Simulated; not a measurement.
# Charge state −1 of Br_O in ZnO (P6_3mc), part 2 of 2

One charge state (−1) of a substitutional impurity in ZnO (P6_3mc), run in a cell of 72 host atoms with 1 O taken out and 1 Br put in.

Plane-wave PAW DFT, r2SCAN; relaxation and single points of a defect supercell at fixed charge in a uniform background.

So far: Set-up; Relaxing the atoms, r2SCAN.

**3. Levels and charges at this geometry**

Level of this step: plane-wave PAW DFT, r2SCAN; single point of a charged defect supercell on the structure relaxed with r2SCAN; PAW set soft_1.

The relaxed structure is kept and the sampling changed to a 2×2×2 shifted mesh. This run also reports how far each state near the gap is spread, and the spin density at the nuclei.

The sampling is now a 2×2×2 shifted mesh.

File qm1_M2.point/input.yaml:

```yaml
crystal:
  checkpoint: "../qm1_M2.relax.run"
  host: checkpoint
total_charge: -1
basis:
  ecutwfc: 500
  xc_grid: 2
hamiltonian:
  xc: r2scan
  pseudopotentials: { kind: paw, paw: { folder: soft_1 } }
kpoints:
  mp_grid: { grid: [2, 2, 2], shift: [0.5, 0.5, 0.5] }
magnetization:
  spin_polarized: true
  initial_magnetization: 2
  spin_locking: { lock_magnetization: hard }
scf:
  occupations: { method: fermi_dirac, width: 0.01 }
  max_iter: 100
output:
  forces: true
  eigenvalues: true
  charged_corrections:
    epsilon: [5.3, 5.3, 5.34]
    static_epsilon: [10.07, 10.07, 10.93]
    defect_position: [0.555556, 0.444444, 0.439946]
  eigenstates: { localisation: true }
  populations: true
  efg: {}
  band_densities: [{ bands: [v1, v1] }, { bands: [c1, c1] }]
  write_density: true
  write_potential: true
  volumetric_format: npy
checkpoint:
  read: "../qm1_M2.relax.run"
  write: "../qm1_M2.point.run"
  compress: false
  write_wavefunctions: false
  write_every: 100000
```

Command:

```bash
dft run input.yaml --threads 4 --pin off --max-ram 15073MiB --backend cpu --events-out ev --progress --plain --runs-dir out
```

Numbers of over 12 decimals in the logs are rounded to 6 here.

Output:

```text
[...]
crystal.checkpoint: the structure is that of <dir>, a `relax` run, at its step 7: its result, under r2scan at a charge of -1 e; 72 atoms read, 0 with a starting moment; crystal.structure_sha256 for this input is
[...]
Crystal: 72 atoms, lattice volume = 850.248 Å³
Basis set: ecut = 500 eV, 21561 PW (Γ), exchange–correlation on 144×144×160 points (8 copies of the dense FFT grid, shifted against one another)
Bands: 398, of which v1, the nominal top of the filled ones, is band 325 counted from 1 (324 counted from 0)
Symmetry: 1 space group operations
[...]
k-points: 4 of 8 (time reversal used)
[...]
Stability of the state it starts from, as read at its close in the collinear treatment: not read, because the mixer in use, unlike msr1, does not test its closes by its own steps (another_mixer); its run was given moments
Starting moments: Σ|m| = 2 μB on 72 of 72 sites; this step starts from the density that it was given
[...]
SCF iter  12: F=-142430.270456 eV  HF=-142430.270456 eV  |F-HF|=7.10e-9  |Δ(HF+E_count)|=   1.11e-8  Δρ=7.84e-7 (↑7.84e-7 ↓7.46e-7)  dr2=1.44e-8  dr2_τ=8.52e-11  dr2_m=1.81e-10  M=2.000 μB ∫|m|=2.065 μB  ethr=6.76e-12  ⟨swp⟩=6.5  Hψ=16008  notcnv=0
SCF 1 converged in 12 iterations: F = -142430.270456 eV  dr2 = 1.44e-8
[...]
this state was not tested for a lower state beside it, because the mixer in use, unlike msr1, does not test its closes by its own steps (another_mixer; see scf.mixing.algorithm and scf.lower_state_search)
SCF converged after 12 iterations
Magnetization: 2.0000 μB (326.0000 up, 324.0000 down)
Absolute magnetization: 2.0964 μB (∫|ρ↑−ρ↓|, with the PAW one-centre terms)
[...]
Per-site moments (μB) at R_I (Å): [(0.00326629, 0.808546), (0.00280248, 0.808192), (0.024025, 0.796944), [... 69 left out ...]
Free energy (F): -142430.270456 eV
[...]
Internal energy: -142430.270448 eV  (E = F + TS)
E sigma→0 (E₀):  -142430.270452 eV
Entropy (-TS):   -0.000008 eV (-0.000 meV/atom)
Fermi energy:    9.825142 (↑ 10.558071, ↓ 8.142902) eV
[...]
--- Forces (eV/Å), atoms counted from 1 ---
  atom   1  Zn    -0.03872230     0.01391513    -0.02661819
  atom   2  Zn     0.02332852    -0.00806430     0.02932812
  atom   3  O      0.06063496    -0.02149155     0.06294336
  [... 7 atoms left out ...]
  atom  11  O     -0.03427379     0.03560343     0.01734343
  [... 15 atoms left out ...]
  atom  27  O     -0.04562057     0.00559041     0.09718015
  [... 2 atoms left out ...]
  atom  30  Zn    -0.02388074     0.03745980    -0.03649562
  [... 2 atoms left out ...]
  atom  33  Zn    -0.04665512     0.01113291    -0.02919278
  [... 1 atom left out ...]
  atom  35  Br     0.00815235    -0.00280580     0.00072692
  [... 1 atom left out ...]
  atom  37  Zn    -0.04685938     0.05269705     0.04124335
  atom  38  Zn     0.02173770    -0.01669268    -0.00484746
  [... 20 atoms left out ...]
  atom  59  O     -0.00888451     0.04534509     0.02212942
  [... 2 atoms left out ...]
  atom  62  Zn    -0.04068570    -0.00416197     0.00565393
  [... 10 atoms left out ...]
  max |Σ_I F_I| component: 1.25e-2 eV/Å
--- PAW observables at the nuclei: V_zz in 10²¹ V/m², potentials from the cell's mean, atoms counted from 1 ---
  [... 4 lines on atoms farther from the defect left out ...]
  atom   3  O  V_zz =    +2.327611   η = 0.9098   by run symmetry: allowed
            electrostatic potential = -624.237835 V   contact ρ = 2155.782598 e/Å³   contact ρ_s (e/Å³): all electrons +0.784746, valence +0.791912
  [... 14 lines on atoms farther from the defect left out ...]
  atom  11  O  V_zz =    +2.367918   η = 0.8464   by run symmetry: allowed
[...]
atom  27  O  V_zz =    +2.480352   η = 0.7980   by run symmetry: allowed
[...]
atom  30  Zn V_zz =   +11.047972   η = 0.0419   by run symmetry: allowed
[...]
atom  33  Zn V_zz =   +11.477461   η = 0.0384   by run symmetry: allowed
[...]
atom  35  Br V_zz =    +0.987932   η = 0.0916   by run symmetry: allowed
[...]
atom  37  Zn V_zz =    +1.600976   η = 0.3691   by run symmetry: allowed
[...]
atom  38  Zn V_zz =   +11.341322   η = 0.0227   by run symmetry: allowed
[...]
atom  59  O  V_zz =    +2.452049   η = 0.7666   by run symmetry: allowed
[...]
atom  62  Zn V_zz =   +11.079146   η = 0.0517   by run symmetry: allowed
[...]
F Makov-Payne    = n/a  (the rows are of the electrons' constant alone; dft place-levels tells what screens the charge)
[...]
--- Band table (eV; the first three rows and the last of 8) ---
[...]
[... further k-points left out ...]
--- Löwdin populations: 72 sites ---
  site symbol       q [e]    m [muB]
     0     Zn     10.5358     0.0242
     1     Zn     10.5373     0.0231
     2      O      7.3245     0.0246
  [... 7 atoms left out ...]
    10      O      7.3247     0.0210
  [... 15 atoms left out ...]
    26      O      7.3228     0.0267
  [... 2 atoms left out ...]
    29     Zn     10.6031     0.0475
  [... 2 atoms left out ...]
    32     Zn     10.5701     0.0241
  [... 1 atom left out ...]
    34     Br      7.5937     0.0162
  [... 1 atom left out ...]
    36     Zn     10.5488     0.0347
    37     Zn     10.5788     0.0255
  [... 20 atoms left out ...]
    58      O      7.3233     0.0259
  [... 2 atoms left out ...]
    61     Zn     10.5989     0.0445
  [... 10 atoms left out ...]
  spilling = 0.009333 (of n_electrons = 650.000000)
--- Band densities, each state counted as filled ---
  window                                       electrons  max residual (eV)  cut levels
  bands: [v1, v1]                    1.000000 + 1.000000             1.8e-4           0
  bands: [c1, c1]                    1.000000 + 1.000000             1.8e-4           0
```

The job ended after 9.2 min (4 threads of Arm Neoverse V1, shared host; peak memory 8.3 GiB; 36 min of CPU time).

Under r2SCAN at a 2×2×2 shifted mesh the largest force component on this structure is 0.10 eV/Å.

States next to the filling edge at the first k-point, on the run's own zero (eigenstates.tsv). The participation number counts the atoms that a state is spread over, of 72; bands count from 0.

```tsv
spin	band	energy (eV)	occupation	participation	largest share on	share
down	318	6.694	1.00	56.5	O20	0.03
down	319	6.746	1.00	48.6	O44	0.04
down	320	6.751	1.00	57.6	O63	0.03
down	321	6.760	1.00	54.3	O44	0.04
down	322	6.902	1.00	57.6	O20	0.03
down	323	6.972	1.00	55.9	O23	0.03
down	324	9.780	0.00	70.0	O19	0.02
down	325	10.578	0.00	57.0	Zn30	0.03
down	326	10.725	0.00	58.8	O40	0.03
down	327	10.970	0.00	67.6	Zn18	0.02
down	328	11.520	0.00	56.3	O52	0.03
up	320	6.716	1.00	56.6	O63	0.03
up	321	6.725	1.00	54.6	O15	0.04
up	322	6.862	1.00	57.7	O20	0.03
up	323	6.937	1.00	55.5	O23	0.03
up	324	9.684	1.00	69.4	O19	0.02
up	325	10.457	1.00	55.5	Zn30	0.03
up	326	10.654	0.00	58.9	O40	0.03
up	327	10.881	0.00	67.1	Zn62	0.02
up	328	11.417	0.00	55.5	O52	0.03
up	329	11.578	0.00	56.3	Zn38	0.04
up	330	12.195	0.00	38.4	Zn30	0.08
```

Under r2SCAN at the first k-point of a 2×2×2 shifted mesh, the highest filled state is spin up, spread over 56 of 72 atoms, and the lowest empty one, 0.68 eV below it, is spin down, spread over 70 of 72 atoms.

Valence electrons by atom (Löwdin), nearest atoms first, with the excess over far atoms of the same element, which can also hold differences between inequivalent host sites (the log counts sites from 0):

```tsv
atom	distance from the centre (Å)	electrons	excess
Br35	0.05	7.594	-
Zn38	2.44	10.579	0.027
Zn30	2.44	10.603	0.051
Zn62	2.45	10.599	0.047
Zn33	2.54	10.570	0.018
Zn37	3.25	10.549	-0.003
O11	3.27	7.325	-0.003
O3	3.27	7.324	-0.003
```

The atoms' spheres hold 0.90 of the 2 μB, none over 0.03 μB.

Isotropic hyperfine couplings from the contact spin densities (Fermi contact term with core polarisation, no dipolar part), the largest:

```tsv
atom	isotope	distance from the centre (Å)	contact spin density (e/Å³)	A (MHz)
Br35	79Br	0.05	1.32	109.7
O19	17O	5.60	1.52	-68.3
O48	17O	5.58	1.21	-54.1
O16	17O	5.58	1.15	-51.6
O27	17O	3.27	1.09	-48.9
O32	17O	3.29	1.08	-48.4
O59	17O	3.27	1.07	-48.3
O24	17O	5.58	1.07	-48.1
O64	17O	3.30	1.03	-46.1
O56	17O	4.55	1.01	-45.4
```

Spin density in the ac plane at fractional y = 0.444, through the centre, with atoms of Zn and O and Br within 0.45 Å of it.

Ten even steps from '_' (-0.54 × 1e-2 e/Å³) to '@' (4.76 × 1e-2 e/Å³), each cell a mean:
```
..........++++::............==%%==............==**::..
........::**##--............++@@==............**%%--..
..........::::..............::::..............::--....
......................................................
............__..................................__....
..........______............____..............______..
............__..............____..............____....
........................................__............
..............................................::::....
......................................................
......................................................
......................................................
........::****::..............................++@@++..
........::##**::..............................++@@++..
..........::::..................................::....
......................................................
......................................................
..........____................................____....
..........____..............____..............____....
......................................................
......................................................
......................................................
......................................................
......................................................
```
Columns run along a (9.7 Å), rows up along c (10.4 Å). Atoms in or near the plane, at fractional coordinates: Zn at (0.22, 0.25), O at (0.22, 0.44), Zn at (0.22, 0.75), O at (0.22, 0.94), Zn at (0.56, 0.20), Br at (0.56, 0.44), Zn at (0.56, 0.75), O at (0.56, 0.94), Zn at (0.89, 0.25), O at (0.89, 0.44), Zn at (0.89, 0.75), O at (0.89, 0.94).

Valence density in the ac plane at fractional y = 0.444, through the centre, with atoms of Zn and O and Br within 0.45 Å of it. It is the smooth field of the valence electrons, not physical close to the nuclei.

Ten steps, logarithmic in the rise over the least value, from '0' (0 e/Å³) to '9' (30 e/Å³), each cell a mean:
```
111135642111135642111135652
100146652100146652100136653
000124431000124431000024431
000012210000012210000012221
000125531000024531000024541
101149962111148962101138972
111137852111137852111137862
111112211111112321111112321
011000000000000000000000000
000000000000000000000000000
000000000000001110000000000
111112321000122321100112321
111135642101232232100135652
100146652001232033100136653
000124431000123332100024432
000012210000012221000012211
000024531000011110000024531
100148962100013321000148962
111137852111137962111137862
111112321111148962111112321
011000000011123431111000000
000000000000001100000000000
000000000000001100000000000
111112321111123321111112321
```
Columns run along a (9.7 Å), rows up along c (10.4 Å). Atoms in or near the plane, at fractional coordinates: Zn at (0.22, 0.25), O at (0.22, 0.44), Zn at (0.22, 0.75), O at (0.22, 0.94), Zn at (0.56, 0.20), Br at (0.56, 0.44), Zn at (0.56, 0.75), O at (0.56, 0.94), Zn at (0.89, 0.25), O at (0.89, 0.44), Zn at (0.89, 0.75), O at (0.89, 0.94).

Electrostatic potential energy in the ac plane at fractional y = 0.444, through the centre, with atoms of Zn and O and Br within 0.45 Å of it. With pseudopotentials it is smooth inside the atoms' cores, unlike the true potential.

Ten even steps from '_' (-55 eV) to '@' (12 eV), each cell a mean:
```
@@%%%%@@##==--++@@@@%%@@@@##==--++@@@@%%%%@@%%==--++%%
@@@@@@@@##--::++@@@@@@@@@@##--::++@@@@@@@@@@##--::==%%
@@@@@@@@@@****%%@@@@@@@@@@@@##**%%@@@@@@@@@@@@**++##@@
@@@@@@@@@@%%##%%@@@@@@@@@@@@%%%%%%@@@@@@@@@@@@%%%%%%@@
@@@@@@@@**--::++%%@@@@@@@@**--::==%%@@@@@@@@**--::==##
@@@@@@%%--____::**@@@@@@%%==____..**@@@@@@%%==____..++
@@@@@@%%==..__--##@@@@@@%%++..__::##@@@@@@@@++..__::**
@@@@@@@@%%****##@@@@@@@@@@%%**++##@@@@@@@@@@%%**++##@@
@@@@@@@@@@@@@@@@@@@@@@@@@@@@@@@@@@@@@@@@@@@@@@@@@@@@@@
@@@@@@@@@@@@@@@@@@@@@@@@@@@@@@@@@@@@@@@@@@@@@@@@@@@@@@
@@@@@@@@@@@@@@@@@@@@@@@@@@@@@@@@@@@@@@@@@@@@@@@@@@@@@@
@@%%%%@@@@%%%%@@@@@@@@@@@@%%**++##%%@@@@@@@@@@@@%%@@@@
@@%%%%@@##==--**@@@@@@@@%%==..__::**@@@@@@@@%%++--++@@
@@@@@@@@**--::++@@@@@@@@%%--______++@@@@@@@@##--::==%%
@@@@@@@@@@**++%%@@@@@@@@%%**::..--##@@@@@@@@@@**++##@@
@@@@@@@@@@%%%%%%@@@@@@@@@@%%####%%@@@@@@@@@@@@%%%%@@@@
@@@@@@@@##--::++%%@@@@@@@@@@%%%%@@@@@@@@@@@@##==--++%%
@@@@@@%%==____..**@@@@@@@@##++==**%%@@@@@@%%==____..**
@@@@@@%%++..__::**@@@@@@%%==____::**@@@@@@%%==..__::**
@@@@@@@@%%**++##@@@@@@@@%%==____..**@@@@@@@@%%++++**@@
@@@@@@@@@@@@@@@@@@@@@@@@@@##==--++%%@@@@@@@@@@@@@@@@@@
@@@@@@@@@@@@@@@@@@@@@@@@@@@@%%%%@@@@@@@@@@@@@@@@@@@@@@
@@@@@@@@@@@@@@@@@@@@@@@@@@@@@@@@@@@@@@@@@@@@@@@@@@@@@@
@@%%%%@@@@%%%%@@@@@@%%%%@@@@%%##@@@@@@%%%%@@@@@@%%@@@@
```
Columns run along a (9.7 Å; values clipped at the 3rd and 97th percentile), rows up along c (10.4 Å). Atoms in or near the plane, at fractional coordinates: Zn at (0.22, 0.25), O at (0.22, 0.44), Zn at (0.22, 0.75), O at (0.22, 0.94), Zn at (0.56, 0.20), Br at (0.56, 0.44), Zn at (0.56, 0.75), O at (0.56, 0.94), Zn at (0.89, 0.25), O at (0.89, 0.44), Zn at (0.89, 0.75), O at (0.89, 0.94).

**4. Outcome**

| Quantity | Value |
| --- | --- |
| charge | −1 |
| total moment | 2.00 μB, locked in the input |
| energy over the lowest state of this charge, uncorrected | 1.05 eV |
| energy gained in the first finished relaxation of this state as set up | 6.68 eV, from the randomly displaced start |
| largest displacement from the ideal sites | 0.56 Å |
| neighbours of Br35 | Zn 2.45, Zn 2.46, Zn 2.46, Zn 2.50, O 3.26, O 3.27, O 3.27, O 3.28, O 3.28, O 3.28, O 3.28, O 3.28, O 3.28, Zn 3.30 Å |
| move of Br35 off its site | 0.04 Å |
| highest filled state at the first k-point | spin up, spread over 56 of 72 atoms |
| lowest empty state at the first k-point | 0.68 eV below it, spin down, spread over 70 of 72 atoms |

At charge −1 the cell relaxes by 6.68 eV from its start (a figure that depends in part on that start) in its first finished relaxation; after the last one (r2SCAN) atoms stand up to 0.56 Å from the ideal sites; at the first k-point the highest filled state is spread over 56 of 72 atoms and the lowest empty one lies 0.68 eV below it. Another run of this charge, with another spin or start, lies 1.05 eV lower under r2SCAN at a 2×2×2 shifted mesh, so this is not the ground state. The energy fell by 6.678 eV from the randomly displaced start; against the sites as typed, Zn33 ends farthest off, by 0.56 Å, once the mean shift is taken out. Under r2SCAN the spin or a carrier reads as spread out; as far as it is, those hyperfine couplings shrink as the cell grows and aren't those of a centre alone. Limits: r2SCAN makes the gap too small and tends to spread out bound carriers.

[Logs are printed without paths, hosts, clocks, repeated set-up lines and the standing remarks that a program may print on its own settings, such as how far it seeks lower states.]

[Hosts, paths, dates, database ids (printed as entryN), source tags and the programs' standing remarks are cut or masked in the printed files.]

[A defect's name tells the site on which it was built; relaxed atoms can leave that site.]

[For some hosts the program warned that the k-mesh of the response run may be too coarse for force constants and the static dielectric constant; such warnings are not shown here.]
